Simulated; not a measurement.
## Debugging a many-body input for ZnS2 (Pa-3)

What is wrong with this input for ZnS2 (Pa-3)?

Calculated with an electronic-structure code; G0W0 on LDA, plane waves, PAW.

## 1. Starting point

Symmetry: Pa-3, No. 205, cubic system. The conventional cell has a = 5.945 Å, b = 5.945 Å, c = 5.945 Å, α = 90.00°, β = 90.00°, γ = 90.00°. Nearest to Zn lie 6 S at 2.52 Å. S has 1 S at 2.06 Å and 3 Zn at 2.52 Å nearest. Farther neighbours and most contacts between anions are not listed.

The cell and positions are those that the Materials Project relaxed with its own functionals (PBE, PBE+U or r2SCAN), kept fixed. The default PAW set here is soft_2. Its files were made with PBE.

## 2. First try

Contents of input.yaml:

```yaml
crystal:
  lattice:
    - [5.94543046, 0.0, 0.0]
    - [0.0, 5.94543046, 0.0]
    - [0.0, 0.0, 5.94543046]
  atoms:
    - { symbol: Zn, position: [0.5, 0.5, 0.0] }
    - { symbol: Zn, position: [0.5, 0.0, 0.5] }
    - { symbol: Zn, position: [0.0, 0.5, 0.5] }
    - { symbol: Zn, position: [0.0, 0.0, 0.0] }
    - { symbol: S, position: [0.10024639, 0.89975361, 0.39975361] }
    - { symbol: S, position: [0.89975361, 0.39975361, 0.10024639] }
    - { symbol: S, position: [0.39975361, 0.10024639, 0.89975361] }
    - { symbol: S, position: [0.60024639, 0.60024639, 0.60024639] }
    - { symbol: S, position: [0.89975361, 0.10024639, 0.60024639] }
    - { symbol: S, position: [0.10024639, 0.60024639, 0.89975361] }
    - { symbol: S, position: [0.60024639, 0.89975361, 0.10024639] }
    - { symbol: S, position: [0.39975361, 0.39975361, 0.39975361] }
kpoints:
  mp_grid: { grid: [2, 2, 2] }
hamiltonian:
  xc: lda
scf:
  occupations: { method: fixed }
gw:
  n_empty_bands: 4
  ecut_chi: 40
  qp_bands: [v4, c4]
  qp_kpoints: band_edges
  screening: { model: contour_deformation }
```

Launch:

```bash
dft run input.yaml --threads 4 --pin off --max-ram 18432MiB --backend cpu --events-out ev --progress --plain --runs-dir out
```

Numbers of over 12 decimals in the logs are rounded to 6 here.

The program printed:

```text
Engine: dft, aarch64-unknown-linux-gnu
Pseudopotentials: kind: paw
Pseudopotential: Zn, paw, valence charge 12, recommended cutoff 420 eV (normal), Zn.paw
Pseudopotential: S, paw, valence charge 6, recommended cutoff 420 eV (normal), S.paw
Functional definition: SPW92
  exchange = slater_x
  correlation = pw_c
Crystal: 12 atoms, lattice volume = 210.160 Å³
Basis set: ecut = 420 eV, 4067 PW (Γ)
Bands: 60, of which v1, the nominal top of the filled ones, is band 48 counted from 1 (47 counted from 0)
Symmetry: 24 space group operations
Space group: Pa-3 (ITA 205), of the structure as read, at distance tolerance 5.9e-5 Å
k-points: 4 of 8
Non-local potential: Zn, projectors of the file, l = 0: 2, l = 1: 2, l = 2: 3, l = 3: 1
Non-local potential: S, projectors of the file, l = 0: 2, l = 1: 2, l = 2: 2
PAW form: soft (Blöchl's): semilocal exchange-correlation on the pseudo side does not see the compensation charge
PAW frozen core: Zn, regenerated for the run's functional, and the local potential with it (the file was generated under x = pbe(κ = 0.804, μ = 0.219515), c = pbe(β = 0.066725))
PAW frozen core: S, regenerated for the run's functional, and the local potential with it (the file was generated under x = pbe(κ = 0.804, μ = 0.219515), c = pbe(β = 0.066725))
PAW one-centre angular grid: Zn, 590 points (default); XC on 64 Gauss nodes
PAW one-centre angular grid: S, 110 points (default); XC on 64 Gauss nodes
Initial density: superposition of atomic densities (neutral atoms: chi_scale 0, normalization atom), corrected by the library's trained network
Initial wavefunctions: pseudopotential atomic-orbital guess
Functional: x = slater, c = lda
SCF iter   1: F=—  HF=-19946.332267 eV  |F-HF|=—  |Δ(HF+E_count)|=         —  Δρ=6.79e-3  dr2=8.00e-2  ethr=1.77e-3  ⟨swp⟩=5.2  Hψ=939  notcnv=0  defer=34
preconditioner: auto → Resta (q_TF=auto, 2.394 Å⁻¹)  ε∞=7.1  [insulator: Δε(μ)=1.618 eV  Ē_g=10.195 eV  n_scr=56 (ndim 8)  ℏωp=25.1 eV  f_vac=0.000  ε∞_Penn≈7.1]
SCF iter   2: F=—  HF=-19946.312530 eV  |F-HF|=—  |Δ(HF+E_count)|=   1.97e-2  Δρ=3.30e-3  dr2=2.21e-2  ethr=8.33e-5  ⟨swp⟩=3.0  Hψ=464  notcnv=0  defer=36
SCF iter   3: F=—  HF=-19946.308380 eV  |F-HF|=—  |Δ(HF+E_count)|=   4.15e-3  Δρ=2.00e-3  dr2=4.01e-3  ethr=2.30e-5  ⟨swp⟩=2.5  Hψ=394  notcnv=0  defer=36
SCF iter   4: F=—  HF=-19946.305828 eV  |F-HF|=—  |Δ(HF+E_count)|=   2.55e-3  Δρ=3.45e-4  dr2=1.47e-4  ethr=4.18e-6  ⟨swp⟩=2.0  Hψ=389  notcnv=0  defer=33
SCF iter   5: F=—  HF=-19946.305835 eV  |F-HF|=—  |Δ(HF+E_count)|=   7.35e-6  Δρ=5.41e-5  dr2=6.53e-6  ethr=1.53e-7  ⟨swp⟩=2.8  Hψ=417  notcnv=0  defer=23
SCF iter   6: F=—  HF=-19946.305837 eV  |F-HF|=—  |Δ(HF+E_count)|=   1.05e-6  Δρ=1.81e-5  dr2=7.22e-7  ethr=6.80e-9  ⟨swp⟩=2.0  Hψ=393  notcnv=0  defer=23
SCF iter   7: F=-19946.305837 eV  HF=-19946.305837 eV  |F-HF|=1.81e-9  |Δ(HF+E_count)|=   1.91e-7  Δρ=2.95e-6  dr2=1.77e-8  ethr=1.04e-10  ⟨swp⟩=11.8  Hψ=931  notcnv=0
SCF 1 converged in 7 iterations: F = -19946.305837 eV  dr2 = 1.77e-8
[...]
NSCF: frozen V_eff on 4 k-points
SCF converged after 7 iterations
Free energy (F): -19946.305837 eV
Harris-Foulkes:  -19946.305837 eV  (|F-HF|=1.81e-9)
Internal energy: -19946.305837 eV  (E = F + TS)
E sigma→0 (E₀):  -19946.305837 eV
Fermi energy:    7.937155 eV
--- Per-component energies (eV) ---
  E_band       = 116.685207
  E_kinetic    = 1383.925104
  E_local      = -8192.238953  (includes V_loc(G=0)·N_el)
  E_nonlocal   = 2712.152437
  E_hartree    = 3389.050882
  E_xc         = -1309.804059
  E_vxc        = -913.452817  (∫ρ·V_xc dr)
  E_paw        = -11584.323699  (= ΣΔE_a)
  E_vpaw       = -1651.799791  (= ΣTr[D̂ρ^β])
  E_aug_tail   = -0.001438  (compensation charges beyond the density's cutoff)
  E_ewald      = -6352.520257
  E_core_change = 7.454146  (= ΣΔE_core)
  E_smearing   = -0.000000  (= −TS)
  E_closure    = 0.000000  (closes the sum)
  Σ components = -19946.305837   (vs F -19946.305837, Δ=0.00e0)
--- Band table (eV) ---
  k-point 0: bands = [... 44 lower, 7.2139, 7.2139, 7.9372, 7.9372, 9.5717, 10.0776, 10.7091, 10.7091, ... 8 higher]
  k-point 1: bands = [... 44 lower, 6.1030, 6.1030, 7.7150, 7.7150, 9.7446, 9.7446, 9.8002, 9.8002, ... 8 higher]
  k-point 2: bands = [... 44 lower, 6.2640, 6.2640, 6.2640, 6.2640, 9.6002, 9.6002, 9.6002, 9.6002, ... 8 higher]
  k-point 3: bands = [... 44 lower, 5.5703, 5.5703, 5.5703, 5.5703, 9.7672, 9.7672, 9.7672, 9.7672, ... 8 higher]
Error: G₀W₀ refused: the quasiparticle rows reach c4, inside the degenerate multiplet of c3 to c5 at k-index 0, which gw.n_empty_bands = 4 cuts: a row's own level would stand in its own sum at a weight under one; raise gw.n_empty_bands to 5 or more, or end gw.qp_bands at c2 or below
```

Run time: 1.6 s. Hardware: 4 threads of Arm Neoverse V1, shared host; peak memory 0.48 GiB.

Reading the cycles: dr2 is the Hartree energy of the density residual (eV), the measure of convergence; HF is the Harris–Foulkes estimate of the energy, which meets the free energy F at convergence.

**Diagnosis.**

The self-consistent loop converged; the step after it was not made. The program's words: G₀W₀ refused: the quasiparticle rows reach c4, inside the degenerate multiplet of c3 to c5 at k-index 0, which gw.n_empty_bands = 4 cuts: a row's own level would stand in its own sum at a weight under one; raise gw.n_empty_bands to 5 or more, or end gw.qp_bands at c2 or below

The fault: four empty bands in G0W0. The sums over empty states are cut off almost at the gap, so screening and correlation are far from complete.

## 3. A better input

G0W0 replaces the xc potential by the self-energy, built once from these orbitals. Only a window of levels is corrected, while the sums run over the empty bands that the input names.

input.yaml: that of step 2 with these lines changed.

```diff
@@ -25,4 +25,4 @@
 gw:
-  n_empty_bands: 4
-  ecut_chi: 40
+  n_empty_bands: 448
+  ecut_chi: 96
   qp_bands: [v4, c4]
```

The program printed:

```text
[...]
Crystal: 12 atoms, lattice volume = 210.160 Å³
Basis set: ecut = 420 eV, 4067 PW (Γ)
Bands: 60, of which v1, the nominal top of the filled ones, is band 48 counted from 1 (47 counted from 0)
Symmetry: 24 space group operations
[...]
k-points: 4 of 8
[...]
SCF iter   1: F=—  HF=-19946.332267 eV  |F-HF|=—  |Δ(HF+E_count)|=         —  Δρ=6.79e-3  dr2=8.00e-2  ethr=1.77e-3  ⟨swp⟩=5.2  Hψ=939  notcnv=0  defer=34
[...]
SCF iter   7: F=-19946.305837 eV  HF=-19946.305837 eV  |F-HF|=1.81e-9  |Δ(HF+E_count)|=   1.91e-7  Δρ=2.95e-6  dr2=1.77e-8  ethr=1.04e-10  ⟨swp⟩=11.8  Hψ=931  notcnv=0
SCF 1 converged in 7 iterations: F = -19946.305837 eV  dr2 = 1.77e-8
[...]
NSCF: frozen V_eff on 4 k-points
G₀W₀ screening: q 1/4
[... further progress lines ...]
SCF converged after 7 iterations
Free energy (F): -19946.305837 eV
[...]
Internal energy: -19946.305837 eV  (E = F + TS)
[...]
0    45      7.2139   -21.1991     2.4942   -18.3129  0.7523     6.8192     6.8219  root
     0    46      7.2139   -21.1991     2.4942   -18.3129  0.7523     6.8192     6.8219  root
     0    47      7.9372   -21.7102     2.3941   -18.9695  0.7548     7.5888     7.5905  root
     0    48      7.9372   -21.7102     2.3941   -18.9695  0.7548     7.5888     7.5905  root
     0    49      9.5717    -8.6448    -4.4928   -13.8342  0.7569    10.2779    10.2682  root
     0    50     10.0776   -10.7043    -4.6234   -16.1628  0.7713    10.9251    10.9126  root
     0    51     10.7091   -10.2869    -4.9189   -15.9788  0.7296    11.4919    11.4820  root
     0    52     10.7091   -10.2869    -4.9189   -15.9788  0.7296    11.4919    11.4820  root
[...]
3    49      9.7672    -9.5993    -4.3096   -14.6200  0.7705    10.4873    10.4783  root
     3    50      9.7672    -9.5993    -4.3096   -14.6200  0.7705    10.4873    10.4783  root
     3    51      9.7672    -9.5993    -4.3096   -14.6200  0.7705    10.4873    10.4783  root
     3    52      9.7672    -9.5993    -4.3096   -14.6200  0.7705    10.4873    10.4783  root
[key lines of the parts left out:]
Fermi energy:    7.937155 eV
```

It took 56 s on 4 threads; peak memory 2.3 GiB.

Numbers from this step:

```
bands summed                                 : 496
RPA ε∞ on this mesh (eigenvalues)            : 9.657, 9.657, 9.657
plane waves in the screening matrix          : 461
q-points in the mesh                         : 8
G0W0 gap on the mesh                         : 2.678 eV
k of the valence top                         : 0, 0, 0
k of the conduction bottom                   : 0, 0, 0
starting gap on the mesh                     : 1.635 eV
Z at the valence top                         : 0.7548
Z at the conduction bottom                   : 0.7569
least direct G0W0 gap on the computed points : 2.678 eV
```

The gap on the mesh goes from 1.63 eV to 2.68 eV, a correction of +1.04 eV. Between the two edge states, bare exchange in place of the xc potential would open the gap by 7.93 eV, and correlation takes back 6.89 eV.

## 4. What came out

```json
{
 "first try": "the many-body step was refused after 1.6 s",
 "better run": "G0W0 gap on the mesh 2.68 eV (2×2×2 mesh, 448 empty bands, screening to 96 eV)"
}
```

**Reading.** The second run differs in: empty bands and screening cutoff (eV). Bands and cutoff are finite, so the gap is not at the basis limit. The miss can reach some tenths of an eV and take either sign; the mesh is an error of its own. The 2×2×2 mesh is coarse for this cell (its supercell is 12 Å along the shortest edge). The RPA ε∞ on it, from the LDA start, is 9.66; such meshes misread the long-range screening, most where the gap is narrow.

[Paths, hosts, dates, memory and timing lines, banners, echoed tables and standing remarks are left out of the program output.]

[Logs are printed without paths, hosts, clocks, repeated set-up lines and the standing remarks that a program may print on its own settings, such as how far it seeks lower states.]

[Runs of the session that timed out or met a known fault of the program may be left out.]

[Cells called generated may have been cut or substituted from an entry of the Crystallography Open Database or the Materials Project.]

[Hosts, paths, dates, database ids (printed as entryN), source tags and the programs' standing remarks are cut or masked in the printed files.]
